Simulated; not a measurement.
# GaN (P6_3mc): a band-gap study from PBE to G0W0 at the band limit, part 2 of 2

The study climbs from cheap functionals to G0W0 on GaN (P6_3mc) and then asks what each convergence step is worth.

Density functionals, hybrids, G0W0, plane waves, PAW. Known limits of the many-body steps: not at the basis limit; no spin-orbit coupling; coarse k mesh.

So far. Step 12 (G0W0, 6×6×4 mesh, 293 empty bands, screening to 200 eV): Against the run with 6×6×4 mesh, 136 empty bands, screening to 120 eV, the gap moves by +0.04 eV. Step 13 (G0W0@PBE, 6×6×2 mesh, 136 empty bands, screening to 120 …): Against the run with 6×6×4 mesh, 136 empty bands, screening to 120 eV, the gap moves by −0.04 eV.

The database entry behind the starting cell has ideal inner coordinates that were not refined, so it need not match the best structure at ambient conditions.

In doubt: masses and optical values from hybrid runs of this build are listed as unsure (step 14), which bears on the screening that GW takes from such a start.

### 14. G0W0@HSE06, 6×6×4 mesh, 136 empty bands, screening to 120 eV

The same correction from a different start measures what one shot leaves open.

This step: G0W0 on HSE06, plane waves, PAW.

File input.yaml:

```yaml
crystal:
  lattice:
    - [3.19, 0.0, 0.0]
    - [-1.595, 2.7626210381, 0.0]
    - [0.0, 0.0, 5.189]
  atoms:
    - { symbol: Ga, position: [0.6666666667, 0.3333333333, 0.0] }
    - { symbol: Ga, position: [0.3333333333, 0.6666666667, 0.5] }
    - { symbol: "N", position: [0.6666666667, 0.3333333333, 0.375] }
    - { symbol: "N", position: [0.3333333333, 0.6666666667, 0.875] }
kpoints:
  mp_grid: { grid: [6, 6, 4] }
hamiltonian:
  xc: hse06
  pseudopotentials: { kind: paw, paw: { folder: "./paw" } }
scf:
  occupations: { method: fixed }
gw:
  n_empty_bands: 136
  ecut_chi: 120
  qp_bands: [v2, c2]
  qp_kpoints: band_edges
  screening: { model: contour_deformation }
```

On the command line:

```
dft run input.yaml --threads 3 --pin off --max-ram 92160MiB --backend cuda --events-out ev --progress --plain --runs-dir out --devices 1 --max-vram 13GiB
```

Elapsed: 45 s, on 1 × NVIDIA H100 80GB HBM3 (shared by 6 runs) with 3 threads of AMD EPYC 7R13 (Zen 3), shared host; peak memory 1.6 GiB.

Numbers from this step:

```
bands summed                                 : 154
RPA ε∞ on this mesh (eigenvalues)            : 4.545, 4.545, 4.562
plane waves in the screening matrix          : 135
G0W0 gap on the mesh                         : 3.607 eV
k of the valence top                         : 0, 0, 0
k of the conduction bottom                   : 0, 0, 0
starting gap on the mesh                     : 3.149 eV
least direct G0W0 gap on the computed points : 3.607 eV
```

Against the run with 6×6×4 mesh, 136 empty bands, screening to 120 eV on PBE, the gap moves by +0.60 eV, while the start moved by +1.26 eV.

### 15. G0W0@PBE, 6×6×4 mesh, 136 empty bands, screening to 120 eV, plasmon pole

A plasmon pole stands in for the full frequency dependence of the screening; this run shows what that costs in accuracy.

This step: G0W0 on PBE, plane waves, PAW.

input.yaml, as its differences from that of step 14:

```diff
@@ -13,3 +13,3 @@
 hamiltonian:
-  xc: hse06
+  xc: pbe
   pseudopotentials: { kind: paw, paw: { folder: "./paw" } }
@@ -22,2 +22,2 @@
   qp_kpoints: band_edges
-  screening: { model: contour_deformation }
+  screening: { model: godby_needs }
```

Elapsed: 39 s, on 1 × NVIDIA H100 80GB HBM3 (shared by 6 runs) with 3 threads; peak memory 1.3 GiB; 22 s of CPU time.

This step gave:

```yaml
bands_summed: 154
plasmon_pole_fit_frequency: 32.95 eV
rpa_eps_infinity_on_this_mesh_eigenvalues: 5.991, 6.035, 6.035
plane_waves_in_the_screening_matrix: 135
g0w0_gap_on_the_mesh: 3.007 eV
k_of_the_valence_top: 0, 0, 0
k_of_the_conduction_bottom: 0, 0, 0
starting_gap_on_the_mesh: 1.890 eV
least_direct_g0w0_gap_on_the_computed_points: 3.007 eV
```

Against the run with 6×6×4 mesh, 136 empty bands, screening to 120 eV, the gap moves by −0.005 eV.

### 16. G0W0@PBE, 6×6×4 mesh, 136 empty bands, screening to 120 eV, hard PAW files

Other atomic data (hard PAW) test the pseudisation: the cutoff goes from 420 to 1020 eV and the valence electrons from 36 to 52, which opens shells that were frozen.

input.yaml, as its differences from that of step 15:

```diff
@@ -14,3 +14,3 @@
   xc: pbe
-  pseudopotentials: { kind: paw, paw: { folder: "./paw" } }
+  pseudopotentials: { kind: paw, source: dft }
 scf:
@@ -22,2 +22,2 @@
   qp_kpoints: band_edges
-  screening: { model: godby_needs }
+  screening: { model: contour_deformation }
```

It took 32 s on 1 × NVIDIA H100 80GB HBM3 (shared by 6 runs) with 3 threads; peak memory 1.4 GiB; 40 s of CPU time.

Numbers from this step:

- bands summed: 162
- RPA ε∞ on this mesh (eigenvalues): 5.977, 6.019, 6.019
- plane waves in the screening matrix: 135
- G0W0 gap on the mesh: 3.018 eV
- k of the valence top: 0, 0, 0
- k of the conduction bottom: 0, 0, 0
- starting gap on the mesh: 1.905 eV
- least direct G0W0 gap on the computed points: 3.018 eV

Against the run with 6×6×4 mesh, 136 empty bands, screening to 120 eV, the gap moves by +0.007 eV.

### 17. G0W0@LDA, 6×6×4 mesh, 136 empty bands, screening to 120 eV

This step: G0W0 on LDA, plane waves, PAW.

input.yaml, as its differences from that of step 16:

```diff
@@ -13,4 +13,4 @@
 hamiltonian:
-  xc: pbe
-  pseudopotentials: { kind: paw, source: dft }
+  xc: lda
+  pseudopotentials: { kind: paw, paw: { folder: "./paw" } }
 scf:
```

Wall time 26 s (1 × NVIDIA H100 80GB HBM3 (shared by 6 runs) with 3 threads); peak memory 1.2 GiB; 21 s of CPU time.

This step gave:

```yaml
bands_summed: 154
rpa_eps_infinity_on_this_mesh_eigenvalues: 6.068, 6.137, 6.137
plane_waves_in_the_screening_matrix: 135
g0w0_gap_on_the_mesh: 3.053 eV
k_of_the_valence_top: 0, 0, 0
k_of_the_conduction_bottom: 0, 0, 0
starting_gap_on_the_mesh: 1.899 eV
least_direct_g0w0_gap_on_the_computed_points: 3.053 eV
```

Against the run with 6×6×4 mesh, 136 empty bands, screening to 120 eV on HSE06, the gap moves by −0.55 eV, while the start moved by −1.25 eV.

### 18. The ladder

Times are wall times on 1 × NVIDIA H100 80GB HBM3 (shared by 6 runs) with 3 threads of AMD EPYC 7R13 (Zen 3), shared host, good to a factor of about two. G0W0 rows are gaps on the mesh, lowered by the amount that the mesh misses the start's edges, a rough step that assumes the same correction there.

```
                                   level  gap (eV)  least direct gap (eV)  time
                                     PBE      1.89                   1.89  19 s
                                     LDA      1.90                   1.90  17 s
                                 PBE+SOC      1.89                   1.89  15 s
                                  r2SCAN      2.31                   2.31  15 s
                                   HSE06      3.15                   3.15  35 s
                                    PBE0      3.84                   3.84  26 s
                                DDH-PBE0      3.21                   3.21  76 s
               G0W0@PBE (48 empty bands)      2.87                      -  16 s
              G0W0@PBE (136 empty bands)      3.01                      -  19 s
              G0W0@PBE (293 empty bands)      3.05                      -  37 s
       G0W0@PBE (136 empty bands, 6×6×2)      2.98                      -  17 s
            G0W0@HSE06 (136 empty bands)      3.61                      -  45 s
G0W0@PBE (136 empty bands, plasmon pole)      3.01                      -  39 s
    G0W0@PBE (136 empty bands, hard PAW)      3.02                      -  32 s
              G0W0@LDA (136 empty bands)      3.05                      -  26 s
```

### 19. Adding up the best estimate

```
                                                                   term      eV  running total (eV)
                                             G0W0 on the mesh, top rung   3.048               3.048
to the limit, by a line in one over the bands through the two top rungs  +0.036               3.084
                                            spin-orbit change, from PBE  −0.003               3.081
```

Changes that are not added in, each against a run with equal bands and cutoff:

```
                                                 change      eV
the coarser 6×6×2 mesh (change of the correction alone)   −0.04
                                            start HSE06   +0.60
                plasmon pole in place of full frequency  −0.005
                                         hard PAW files   +0.01
                                              start LDA   +0.04
```

### 20. Outcome

```yaml
pbe_gap: 1.89 eV, direct
hse06: 3.15 eV
pbe0: 3.84 eV
ddh_pbe0: 3.21 eV
g0w0_top_rung_on_the_mesh: 3.05 eV
best_estimate_g0w0_pbe_with_spin_orbit_change: 3.08 eV
gw_settings_of_the_top_rung: 6×6×4 mesh, 293 empty bands, screening to 200 eV
known_limits: one-shot GW, static lattice
```

In words: The best estimate for G0W0@PBE is 3.08 eV, direct on the mesh, against 1.89 eV at the start (both with spin-orbit coupling). The pair of rungs below gives a limit +0.04 eV away. Of the changes left open the largest, +0.60 eV, comes from starting at HSE06. Among the functionals HSE06 comes nearest: +0.06 eV from the estimate. DDH-PBE0 is about as near. That ranking leans on the start chosen for G0W0. The RPA ε∞ on the GW mesh averages 6.0 against 5.8 from perturbation theory, which takes a denser mesh of its own and holds the xc response as well. All runs took 8.4 min, 45 % of it in G0W0.

[Paths, hosts, dates, memory and timing lines, banners, echoed tables and standing remarks are left out of the program output.]

[Logs are printed without paths, hosts, clocks, repeated set-up lines and the standing remarks that a program may print on its own settings, such as how far it seeks lower states.]

[Runs of the session that timed out or met a known fault of the program may be left out.]

[Cells called generated may have been cut or substituted from an entry of the Crystallography Open Database or the Materials Project.]

[Hosts, paths, dates, database ids (printed as entryN), source tags and the programs' standing remarks are cut or masked in the printed files.]
